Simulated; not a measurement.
## Grüneisen parameters and expansion of EuS (Fm-3m)

Wanted: mode Grüneisen parameters of EuS and a free-energy fit over volumes.

Calculated with an electronic-structure code; DFT PBEsol, scalar-relativistic, plane waves, PAW.

The database entry behind the starting cell differs from later determinations by our own check (0.1 to 0.3 % short, probably kX units), so it need not match the best structure at ambient conditions.

### 1. Set-up

Symmetry: Fm-3m, No. 225, cubic system. The conventional cell has a = 5.957 Å, b = 5.957 Å, c = 5.957 Å, α = 90.00°, β = 90.00°, γ = 90.00°. Nearest to Eu lie 6 S at 2.98 Å. Nearest to S lie 6 Eu at 2.98 Å. Farther neighbours and most contacts between anions are not listed.

### 2. A first coarse run

A cheap single point shows whether the cell is a metal or an insulator and how far it is from rest; that sets the k-mesh and the occupations of what follows.

File input.yaml:

```yaml
crystal:
  lattice:
    - [0.0, 2.9785, 2.9785]
    - [2.9785, 0.0, 2.9785]
    - [2.9785, 2.9785, 0.0]
  atoms:
    - { symbol: Eu, position: [0.0, 0.0, 0.0], spin: 7.0 }
    - { symbol: S, position: [0.5, 0.5, 0.5] }
kpoints:
  mp_grid: { grid: [6, 6, 6] }
hamiltonian:
  xc: pbesol
scf:
  occupations: { method: gaussian, width: 0.1 }
  lower_state_search: "off"
output:
  forces: true
  stress: true
  eigenvalues: true
  populations: true
magnetization:
  spin_polarized: true
```

Launch:

```bash
$ dft run input.yaml --threads 8 --pin off --max-ram 16384MiB --backend cpu --events-out ev --progress --plain --runs-dir out
```

Numbers of over 12 decimals in the logs are rounded to 6 here.

The program printed:

```text
Eu: projections on atomic orbitals take those of the free atom [Kr 4d10] 4f7 5s2 5p6 5d0 6s2, of charge +0.00 (hamiltonian.pseudopotentials.projection_atoms); the dataset's partial waves leave at most 1.0e-3 of an orbital's norm unspanned inside its sphere
Engine: dft, aarch64-unknown-linux-gnu
Pseudopotentials: kind: paw
Pseudopotential: Eu, paw, valence charge 17, recommended cutoff 420 eV (normal), Eu.paw
Pseudopotential: S, paw, valence charge 6, recommended cutoff 420 eV (normal), S.paw
Functional definition: PBEsol
  exchange = pbesol_x
  correlation = pbesol_c
Crystal: 2 atoms, lattice volume = 52.847 Å³
Basis set: ecut = 420 eV, 1037 PW (Γ), exchange–correlation on 60×60×60 points (8 copies of the dense FFT grid, shifted against one another)
Bands: 19, of which v1, the nominal top of the filled ones, is band 12 counted from 1 (11 counted from 0)
Symmetry: 48 space group operations
Space group: Fm-3m (ITA 225), of the structure as read, at distance tolerance 3.8e-5 Å
Magnetic group: BNS 225.116 (UNI 1618), of the structure as read, at distance tolerance 3.8e-5 Å
k-points: 16 of 216
Non-local potential: Eu, projectors of the file, l = 0: 3, l = 1: 2, l = 2: 2, l = 3: 3
Non-local potential: S, projectors of the file, l = 0: 2, l = 1: 2, l = 2: 2
PAW form: soft (Blöchl's): semilocal exchange-correlation on the pseudo side does not see the compensation charge
PAW frozen core: Eu, regenerated for the run's functional, and the local potential with it (the file was generated under x = pbe(κ = 0.804, μ = 0.219515), c = pbe(β = 0.066725))
PAW frozen core: S, regenerated for the run's functional, and the local potential with it (the file was generated under x = pbe(κ = 0.804, μ = 0.219515), c = pbe(β = 0.066725))
PAW one-centre angular grid: Eu, 590 points (default); XC on 64 Gauss nodes
PAW one-centre angular grid: S, 110 points (default); XC on 64 Gauss nodes
Initial density: superposition of atomic densities (chi_scale 0.1, normalization cell)
Starting moments: Σ|m| = 7 μB on 1 of 2 sites
Initial wavefunctions: pseudopotential atomic-orbital guess
Functional: x = pbesol(κ = 0.804, μ = 0.123457), c = pbesol(β = 0.046)
SCF iter   1: F=—  HF=-9551.782198 eV  |F-HF|=—  |Δ(HF+E_count)|=         —  Δρ=2.80e-1 (↑2.80e-1 ↓2.12e-1)  dr2=2.67e0  dr2_m=2.91e1  M=7.000 μB ∫|m|=7.249 μB  β_m=1.00  ethr=3.10e-3  ⟨swp⟩=5.5  Hψ=2863  notcnv=0
preconditioner: auto → none  [insulator: Δε(μ)=0.276 eV  Ē_g=10.887 eV  σ=0.100 eV  W_gap=0.95  n_scr=14 (ndim 8)  ℏωp=23.4 eV  f_vac=0.000  D(μ)=0.02/eV (n_scr^D=0)  ε∞_Penn≈5.6]
SCF iter   2: F=—  HF=-9544.643146 eV  |F-HF|=—  |Δ(HF+E_count)|=    7.14e0  Δρ=2.35e-2 (↑1.25e-2 ↓2.35e-2)  dr2=6.39e-1  dr2_m=3.36e-2  M=6.854 μB ∫|m|=6.998 μB  β_m=0.30  ethr=3.10e-3  ⟨swp⟩=3.4  Hψ=1811  notcnv=0  defer=36
preconditioner: auto → Kerker (q_TF=auto, 2.375 Å⁻¹)  [metal: Δε(μ)=0.055 eV  Ē_g=11.021 eV  σ=0.100 eV  W_gap=0.30  n_scr=14 (ndim 8)  ℏωp=23.4 eV  f_vac=0.000  D(μ)=2.86/eV (n_scr^D=26)]
spin=Collinear: Kerker preconditioning applied to the charge; magnetization (m = ρ↑ − ρ↓) channel mixes plain (no charge-response kernel on spin).
SCF iter   3: F=—  HF=-9548.559367 eV  |F-HF|=—  |Δ(HF+E_count)|=    3.92e0  Δρ=3.81e-2 (↑3.81e-2 ↓1.18e-2)  dr2=4.46e-1  dr2_m=2.66e-1  M=7.000 μB ∫|m|=7.158 μB  β_m=1.00  ethr=2.78e-3  ⟨swp⟩=2.7  Hψ=1241  notcnv=0  defer=35
SCF iter   4: F=—  HF=-9551.136795 eV  |F-HF|=—  |Δ(HF+E_count)|=    2.58e0  Δρ=4.25e-2 (↑4.25e-2 ↓4.03e-3)  dr2=7.88e-1  dr2_m=2.44e-1  M=6.762 μB ∫|m|=6.888 μB  β_m=0.30  ethr=1.94e-3  ⟨swp⟩=3.0  Hψ=1591  notcnv=0  defer=34
SCF iter   5: F=—  HF=-9552.461705 eV  |F-HF|=—  |Δ(HF+E_count)|=    1.32e0  Δρ=1.32e-2 (↑1.32e-2 ↓4.66e-3)  dr2=1.10e-1  dr2_m=1.63e-2  M=6.985 μB ∫|m|=7.124 μB  β_m=1.00  ethr=1.94e-3  ⟨swp⟩=2.7  Hψ=1375  notcnv=0  defer=30
SCF iter   6: F=—  HF=-9553.192649 eV  |F-HF|=—  |Δ(HF+E_count)|=   7.31e-1  Δρ=1.64e-2 (↑1.64e-2 ↓3.87e-3)  dr2=1.71e-1  dr2_m=2.28e-2  M=6.998 μB ∫|m|=7.137 μB  β_m=1.00  ethr=4.77e-4  ⟨swp⟩=1.8  Hψ=1013  notcnv=0  defer=30
SCF iter   7: F=—  HF=-9553.502041 eV  |F-HF|=—  |Δ(HF+E_count)|=   3.09e-1  Δρ=4.45e-3 (↑4.45e-3 ↓2.30e-3)  dr2=1.56e-2  dr2_m=1.78e-3  M=6.974 μB ∫|m|=7.104 μB  β_m=1.00  ethr=4.77e-4  ⟨swp⟩=3.0  Hψ=1186  notcnv=0  defer=30
SCF iter   8: F=—  HF=-9553.629188 eV  |F-HF|=—  |Δ(HF+E_count)|=   1.27e-1  Δρ=1.15e-3 (↑1.15e-3 ↓1.05e-3)  dr2=1.18e-3  dr2_m=2.09e-4  M=6.972 μB ∫|m|=7.104 μB  β_m=0.30  ethr=6.77e-5  ⟨swp⟩=2.3  Hψ=1108  notcnv=0  defer=30
Mixer restart at iter 8: flushing history
spin-set hold released at iteration 8 (site moments contracting): the magnetisation degrees of freedom join the quasi-Newton model from the next iteration; the mixer history was flushed
SCF iter   9: F=—  HF=-9553.680676 eV  |F-HF|=—  |Δ(HF+E_count)|=   5.15e-2  Δρ=1.08e-3 (↑6.73e-4 ↓1.08e-3)  dr2=1.92e-4  dr2_m=3.22e-4  M=6.972 μB ∫|m|=7.104 μB  β_m=0.61  ethr=5.13e-6  ⟨swp⟩=2.2  Hψ=993  notcnv=0  defer=30
SCF iter  10: F=—  HF=-9553.732321 eV  |F-HF|=—  |Δ(HF+E_count)|=   5.16e-2  Δρ=1.08e-3 (↑1.08e-3 ↓5.72e-4)  dr2=1.08e-3  dr2_m=6.92e-5  M=6.973 μB ∫|m|=7.109 μB  β_m=0.53  ethr=8.34e-7  ⟨swp⟩=3.2  Hψ=1241  notcnv=0  defer=30
SCF iter  11: F=—  HF=-9553.732370 eV  |F-HF|=—  |Δ(HF+E_count)|=   4.92e-5  Δρ=1.23e-3 (↑1.23e-3 ↓3.64e-4)  dr2=3.25e-4  dr2_m=3.05e-4  M=6.972 μB ∫|m|=7.106 μB  β_m=0.64  ethr=8.34e-7  ⟨swp⟩=2.1  Hψ=1110  notcnv=0  defer=32
SCF iter  12: F=—  HF=-9553.732378 eV  |F-HF|=—  |Δ(HF+E_count)|=   8.44e-6  Δρ=6.16e-4 (↑6.16e-4 ↓1.39e-4)  dr2=1.03e-4  dr2_m=6.75e-5  M=6.972 μB ∫|m|=7.107 μB  β_m=0.82  ethr=8.34e-7  ⟨swp⟩=2.0  Hψ=772  notcnv=0  defer=32
SCF iter  13: F=—  HF=-9553.732369 eV  |F-HF|=—  |Δ(HF+E_count)|=   9.00e-6  Δρ=7.19e-5 (↑7.19e-5 ↓2.11e-5)  dr2=1.57e-6  dr2_m=9.78e-7  M=6.972 μB ∫|m|=7.108 μB  β_m=0.70  ethr=4.48e-7  ⟨swp⟩=2.0  Hψ=736  notcnv=0  defer=32
SCF iter  14: F=—  HF=-9553.732370 eV  |F-HF|=—  |Δ(HF+E_count)|=   4.42e-7  Δρ=6.72e-6 (↑6.33e-6 ↓6.72e-6)  dr2=2.62e-8  dr2_m=1.34e-8  M=6.973 μB ∫|m|=7.109 μB  β_m=0.85  ethr=4.35e-10  ⟨swp⟩=7.7  Hψ=3309  notcnv=0
SCF iter  15: F=-9553.732370 eV  HF=-9553.732370 eV  |F-HF|=3.26e-10  |Δ(HF+E_count)|=   4.01e-8  Δρ=1.84e-6 (↑1.84e-6 ↓1.74e-6)  dr2=5.03e-9  dr2_m=8.39e-10  M=6.973 μB ∫|m|=7.109 μB  ethr=1.14e-10  ⟨swp⟩=2.3  Hψ=1807  notcnv=0
SCF 1 converged in 15 iterations: F = -9553.732370 eV  dr2 = 5.03e-9
  greatest PAW one-centre occupation: 1.000 electrons in one spin orbital (limit 2), on the Eu atom at site 0 (counted from 0), in its partial waves of l = 0
SCF converged after 15 iterations
Magnetization: 6.9725 μB (14.9863 up, 8.0137 down)
Absolute magnetization: 7.1088 μB (∫|ρ↑−ρ↓|, with the PAW one-centre terms)
Spin contamination: 0.0112 ħ² per cell (⟨S²⟩ above its minimum at these occupations)
Per-site moments (μB) at R_I (Å): [(6.746615, 1.22863125), (-0.061484, 1.22863125)]
Free energy (F): -9553.732370 eV
Harris-Foulkes:  -9553.732370 eV  (|F-HF|=3.26e-10)
Internal energy: -9553.727207 eV  (E = F + TS)
E sigma→0 (E₀):  -9553.729788 eV
Entropy (-TS):   -0.005163 eV (-2.581 meV/atom)
Fermi energy:    10.121972 eV
--- Per-component energies (eV) ---
  E_band       = -11.009870
  E_kinetic    = 459.623723
  E_local      = -2150.957412  (includes V_loc(G=0)·N_el)
  E_nonlocal   = 501.561020
  E_hartree    = 848.562072
  E_xc         = -273.343258
  E_vxc        = -291.405000  (∫ρ·V_xc dr)
  E_paw        = -6870.177450  (= ΣΔE_a)
  E_vpaw       = -226.957077  (= ΣTr[D̂ρ^β])
  E_aug_tail   = 0.000001  (compensation charges beyond the density's cutoff)
  E_ewald      = -2069.644683
  E_core_change = 0.648780  (= ΣΔE_core)
  E_smearing   = -0.005163  (= −TS)
  E_closure    = -0.000000  (closes the sum)
  Σ components = -9553.732370   (vs F -9553.732370, Δ=0.00e0)
--- Forces (eV/Å), atoms counted from 1 ---
  atom   1  Eu    -0.00000000     0.00000000     0.00000000
  atom   2  S      0.00000000    -0.00000000    -0.00000000
  max |Σ_I F_I| component: 7.33e-30 eV/Å
--- Stress (GPa, compression-positive) ---
       -5.510456       0.000000       0.000000
        0.000000      -5.510456       0.000000
        0.000000      -0.000000      -5.510456
  P = ⅓ Tr σ = -5.5105 GPa (-55.105 kbar)
--- Band table (eV; the first three rows and the last of 32) ---
  k-point 0 ↑: bands = [... 8 lower, 9.7281, 9.8890, 9.8890, 9.8890, 10.2113, 10.2113, 10.2113, 10.9172, ... 3 higher]
  k-point 1 ↑: bands = [... 8 lower, 9.7141, 9.8408, 9.8408, 9.8902, 9.9739, 10.0113, 10.0113, 11.3417, ... 3 higher]
  k-point 2 ↑: bands = [... 8 lower, 9.7049, 9.7795, 9.7795, 9.8755, 9.8755, 9.8851, 9.8923, 11.9915, ... 3 higher]
  k-point 15 ↓: bands = [... 8 lower, 11.2014, 13.5230, 14.1946, 14.3458, 14.3478, 14.3933, 14.5304, 14.7051, ... 3 higher]
--- Löwdin populations: 2 sites ---
  site symbol       q [e]    m [muB]
     0     Eu     16.7423     7.0565
     1      S      6.2210    -0.0983
  spilling = 0.001595 (of n_electrons = 23.000000)
```

The job ended after 1.5 s (8 threads of Arm Neoverse V1, shared host; peak memory 0.36 GiB).

In the SCF lines HF is the Harris–Foulkes energy and dr2 the Hartree energy of the density residual, in eV; the loop may stop once dr2 is under the threshold and the program's other checks hold. Hψ counts applications of the Hamiltonian.

This step gave:

```yaml
magnetization: 6.973 μB
absolute_magnetization: 7.109 μB
site_moments: 6.747, -0.06148 μB
pressure: -5.510 GPa
volume_per_atom: 26.42 Å³/atom
gap_on_the_k_mesh: 0 eV
```

Site moment by atom:

```csv
atom,site moment (μB)
Eu1,6.75
S2,-0.06
```

The start is under -5.5 GPa at this level and looks like a metal on this mesh.

### 3. Relaxation

Phonons are second derivatives about a minimum, so cell and atoms are relaxed first, inside the symmetry of the start.

input.yaml, the sections that differ from step 2:

```yaml
crystal:
  lattice:
    - [0.0, 2.9785, 2.9785]
    - [2.9785, 0.0, 2.9785]
    - [2.9785, 2.9785, 0.0]
  atoms:
    - { symbol: Eu, position: [0.0, 0.0, 0.0], spin: 7.42 }
    - { symbol: S, position: [0.5, 0.5, 0.5] }
kpoints:
  mp_grid: { grid: [12, 12, 12] }
relax:
  adjacent_minimum: "off"
  f_tol: 0.005
  max_steps: 80
  cell: { stress_tol: 0.05 }
# hamiltonian, scf, output, magnetization: as in step 2
```

The program printed:

```text
[...]
Crystal: 2 atoms, lattice volume = 52.847 Å³
Basis set: ecut = 420 eV, 1037 PW (Γ), exchange–correlation on 60×60×60 points (8 copies of the dense FFT grid, shifted against one another)
Bands: 20, of which v1, the nominal top of the filled ones, is band 12 counted from 1 (11 counted from 0)
Symmetry: 48 space group operations
[...]
k-points: 72 of 1728
[...]
Starting moments: Σ|m| = 7.42 μB on 1 of 2 sites
[...]
SCF iter   1: F=—  HF=-9551.775589 eV  |F-HF|=—  |Δ(HF+E_count)|=         —  Δρ=2.70e-1 (↑2.70e-1 ↓2.03e-1)  dr2=2.68e0  dr2_m=2.69e1  M=7.000 μB ∫|m|=7.267 μB  β_m=1.00  ethr=3.10e-3  ⟨swp⟩=5.3  Hψ=14181  notcnv=0
[...]
SCF iter  15: F=-9553.730217 eV  HF=-9553.730217 eV  |F-HF|=1.47e-9  |Δ(HF+E_count)|=   1.19e-7  Δρ=3.09e-6 (↑3.09e-6 ↓2.41e-6)  dr2=9.01e-9  dr2_m=2.19e-9  M=6.981 μB ∫|m|=7.117 μB  ethr=1.95e-10  ⟨swp⟩=2.9  Hψ=9271  notcnv=0
SCF 1 converged in 15 iterations: F = -9553.730217 eV  dr2 = 9.01e-9
[...]
relax step   1: F+E_penalty+E_count = -9553.73021714 eV  Δ(F+E_penalty+E_count) = +0.000e0 eV  max|allowed force component| = 4.470e-30 eV/Å  Δτ_max = 0.0000 Å  P = -5.460 GPa  Ω = 52.847 Å³  (15 SCF iters, dr2 threshold 1.00e-7 eV, accepted)
Crystal: 2 atoms, lattice volume = 45.489 Å³
Basis set: ecut = 420 eV, 893 PW (Γ), exchange–correlation on 60×60×60 points (8 copies of the dense FFT grid, shifted against one another)
[...]
Starting moments: Σ|m| = 7.42 μB on 1 of 2 sites; this step starts from the density that it was given
[...]
iter 1 solved again at ethr=6.10e-4 eV; its pass at ethr=3.10e-3 eV (dr2=1.40e-1 eV) is discarded
[...]
SCF iter  10: F=-9553.836634 eV  HF=-9553.836634 eV  |F-HF|=5.46e-12  |Δ(HF+E_count)|=  4.38e-10  Δρ=2.06e-7 (↑2.06e-7 ↓1.93e-7)  dr2=3.57e-11  dr2_m=8.08e-12  M=6.894 μB ∫|m|=7.025 μB  ethr=2.36e-12  ⟨swp⟩=1.0  Hψ=7943  notcnv=0
SCF 2 converged in 10 iterations: F = -9553.836634 eV  dr2 = 3.57e-11
relax step   2: F+E_penalty+E_count = -9553.83663385 eV  Δ(F+E_penalty+E_count) = -1.064e-1 eV  max|allowed force component| = 1.693e-30 eV/Å  Δτ_max = 0.0000 Å  P = +2.008 GPa  Ω = 45.489 Å³  energy of the carried Pulay correction = +3.010e-3 eV  (10 SCF iters, dr2 threshold 2.00e-7 eV, accepted)
Crystal: 2 atoms, lattice volume = 47.258 Å³
Basis set: ecut = 420 eV, 941 PW (Γ), exchange–correlation on 60×60×60 points (8 copies of the dense FFT grid, shifted against one another)
[...]
SCF iter   7: F=-9553.844097 eV  HF=-9553.844098 eV  |F-HF|=1.15e-7  |Δ(HF+E_count)|=   8.57e-8  Δρ=2.19e-5 (↑2.19e-5 ↓4.89e-6)  dr2=1.81e-7  dr2_m=5.28e-8  M=6.918 μB ∫|m|=7.050 μB  ethr=8.70e-10  ⟨swp⟩=3.8  Hψ=11869  notcnv=0
SCF 3 converged in 7 iterations: F = -9553.844097 eV  dr2 = 1.81e-7
relax step   3: F+E_penalty+E_count = -9553.84409742 eV  Δ(F+E_penalty+E_count) = -7.464e-3 eV  max|allowed force component| = 4.487e-30 eV/Å  Δτ_max = 0.0000 Å  P = -0.416 GPa  Ω = 47.258 Å³  energy of the carried Pulay correction = +2.215e-3 eV  (7 SCF iters, dr2 threshold 2.00e-7 eV, accepted)
[...]
relax step   4: F+E_penalty+E_count = -9553.84467194 eV  Δ(F+E_penalty+E_count) = -5.745e-4 eV  max|allowed force component| = 2.745e-30 eV/Å  Δτ_max = 0.0000 Å  P = -0.026 GPa  Ω = 46.945 Å³  energy of the carried Pulay correction = +2.352e-3 eV  (6 SCF iters, dr2 threshold 2.00e-7 eV, accepted)
[...]
relax step   5: F+E_penalty+E_count = -9553.84266862 eV  Δ(F+E_penalty+E_count) = +2.003e-3 eV  max|allowed force component| = 2.021e-30 eV/Å  Δτ_max = 0.0000 Å  P = -0.054 GPa  Ω = 46.945 Å³  stress off target by 5.35e-2 GPa  SCF on the basis re-selected at this cell (its energy is not comparable with the rows above)  (8 SCF iters)
[...]
relax step   6: F+E_penalty+E_count = -9553.84268980 eV  Δ(F+E_penalty+E_count) = -2.118e-5 eV  max|allowed force component| = 2.860e-30 eV/Å  Δτ_max = 0.0000 Å  P = -0.002 GPa  Ω = 46.905 Å³  energy of the carried Pulay correction = +1.413e-5 eV  (6 SCF iters, dr2 threshold 7.16e-9 eV, accepted)
[...]
SCF iter   1: F=—  HF=-9553.842677 eV  |F-HF|=—  |Δ(HF+E_count)|=         —  Δρ=1.30e-6 (↑1.30e-6 ↓6.79e-7)  dr2=1.17e-9  dr2_m=1.57e-10  M=6.912 μB ∫|m|=7.044 μB  β_m=0.30  ethr=1.30e-7  ⟨swp⟩=3.0  Hψ=22738  notcnv=0
eigensolver tolerance schedule: the retry pair's looser diagonalisation over-reported the residual by 25519.38 of it (diagonalisation noise at an unbounded share of the residual, at the tolerance the schedule requests for it); recorded, not acted on — ethr = c·dr2/N_el stays at c = 1.0e-1
[...]
SCF iter   2: F=—  HF=-9553.842677 eV  |F-HF|=—  |Δ(HF+E_count)|=   7.51e-8  Δρ=2.65e-6 (↑2.65e-6 ↓5.00e-7)  dr2=2.62e-9  dr2_m=8.16e-10  M=6.912 μB ∫|m|=7.044 μB  β_m=0.30  ethr=5.10e-12  ⟨swp⟩=3.1  Hψ=5683  notcnv=0
[...]
SCF iter   6: F=-9553.842677 eV  HF=-9553.842677 eV  |F-HF|=1.82e-12  |Δ(HF+E_count)|=  5.46e-12  Δρ=9.36e-8 (↑9.36e-8 ↓1.90e-8)  dr2=5.37e-12  dr2_m=9.38e-13  M=6.912 μB ∫|m|=7.044 μB  ethr=1.00e-12  ⟨swp⟩=4.5  Hψ=11258  notcnv=0
SCF 7 converged in 6 iterations: F = -9553.842677 eV  dr2 = 5.37e-12
relax step   7: F+E_penalty+E_count = -9553.84267702 eV  Δ(F+E_penalty+E_count) = +1.278e-5 eV  max|allowed force component| = 2.958e-30 eV/Å  Δτ_max = 0.0000 Å  P = -0.002 GPa  Ω = 46.905 Å³  stress off target by 2.31e-3 GPa  SCF on the basis re-selected at this cell (its energy is not comparable with the rows above)  (6 SCF iters)
[...]
SCF converged after 6 iterations
Magnetization: 6.9120 μB (14.9560 up, 8.0440 down)
Absolute magnetization: 7.0441 μB (∫|ρ↑−ρ↓|, with the PAW one-centre terms)
[...]
Per-site moments (μB) at R_I (Å): [(6.653317, 1.180735), (-0.058373, 1.180735)]
Free energy (F): -9553.842677 eV
[...]
Internal energy: -9553.836257 eV  (E = F + TS)
E sigma→0 (E₀):  -9553.839467 eV
Entropy (-TS):   -0.006420 eV (-3.210 meV/atom)
Fermi energy:    11.619830 eV
[...]
--- Stress (GPa, compression-positive) ---
       -0.002305      -0.000000      -0.000000
       -0.000000      -0.002305      -0.000000
       -0.000000      -0.000000      -0.002305
  P = ⅓ Tr σ = -0.0023 GPa (-0.023 kbar)
--- Band table (eV; the first three rows and the last of 144) ---
  k-point 0 ↑: bands = [... 8 lower, 11.1597, 11.3622, 11.3622, 11.3622, 11.8070, 11.8070, 11.8070, 12.6213, ... 4 higher]
  k-point 1 ↑: bands = [... 8 lower, 11.1517, 11.3413, 11.3413, 11.3626, 11.6407, 11.6848, 11.6848, 12.7526, ... 4 higher]
  k-point 2 ↑: bands = [... 8 lower, 11.1320, 11.2964, 11.2964, 11.3636, 11.4686, 11.5109, 11.5109, 12.9467, ... 4 higher]
  k-point 71 ↓: bands = [... 8 lower, 13.8287, 13.8287, 15.7886, 15.7934, 15.7934, 15.8313, 15.9828, 16.3167, ... 4 higher]
--- Relaxed structure (5 steps of the walk, 5 accepted, 2 SCFs on fresh bases) ---
  F+E_penalty+E_count = -9553.84267702 eV   max|allowed force component| = 2.958e-30 eV/Å   (the final SCF, on the basis selected at the relaxed cell)
  cell:  # Å, volume = 46.9046 Å³
    - [0, 2.862387, 2.862387]
    - [2.862387, 0, 2.862387]
    - [2.862387, 2.862387, 0]
  atoms:
    - { symbol: Eu, position: [0, 0, 0] }
    - { symbol: S, position: [0.5, 0.5, 0.5] }
--- Löwdin populations: 2 sites ---
  site symbol       q [e]    m [muB]
     0     Eu     16.8901     6.9998
     1      S      6.0740    -0.1033
  spilling = 0.001560 (of n_electrons = 23.000000)
```

Wall time 11 s (8 threads); peak memory 0.51 GiB.

Relaxation path:

```csv
step,energy less that of the first step (eV),largest force component (eV/Å),pressure (GPa),volume (Å³)
1,0.0000,0.0000,-5.46,52.85
2,-0.1064,0.0000,2.01,45.49
3,-0.1139,0.0000,-0.42,47.26
4,-0.1145,0.0000,-0.03,46.95
5*,-0.1125,0.0000,-0.05,46.95
6,-0.1125,0.0000,0.00,46.90
7*,-0.1125,0.0000,0.00,46.90
```

Relaxation steps marked * repeat the geometry before them on a plane-wave basis chosen anew for their cell, so energy and pressure can jump there.

Forces are held to the 48 operations that the run works with; a distortion that breaks them can't arise in this run.

```csv
"conventional cell, symmetrised",before,after,change
a (Å),5.957,5.725,-3.9 %
b (Å),5.957,5.725,-3.9 %
c (Å),5.957,5.725,-3.9 %
volume (Å³/atom),26.42,23.45,-11.2 %
```

The relaxed structure:

```
Eu S
1.0
     0.00000    2.86239    2.86239
     2.86239    0.00000    2.86239
     2.86239    2.86239    0.00000
Eu S
1 1
Cartesian
  0.0000 0.0000 0.0000
  2.8624 2.8624 2.8624
```

This step gave:

```yaml
magnetization: 6.912 μB
absolute_magnetization: 7.044 μB
site_moments: 6.653, -0.05837 μB
pressure: -0.002305 GPa
volume_per_atom: 23.45 Å³/atom
```

The relaxation ends with a pressure of 0.00 GPa.

(Continued in part 2 of 5.)

[Logs are printed without paths, hosts, clocks, repeated set-up lines and the standing remarks that a program may print on its own settings, such as how far it seeks lower states.]

[Hosts, paths, dates, database ids (printed as entryN), source tags and the programs' standing remarks are cut or masked in the printed files.]

[A step with changed settings may run another functional than the one named; its input shows which.]

[Of the runs on displaced cells, only some may be shown.]
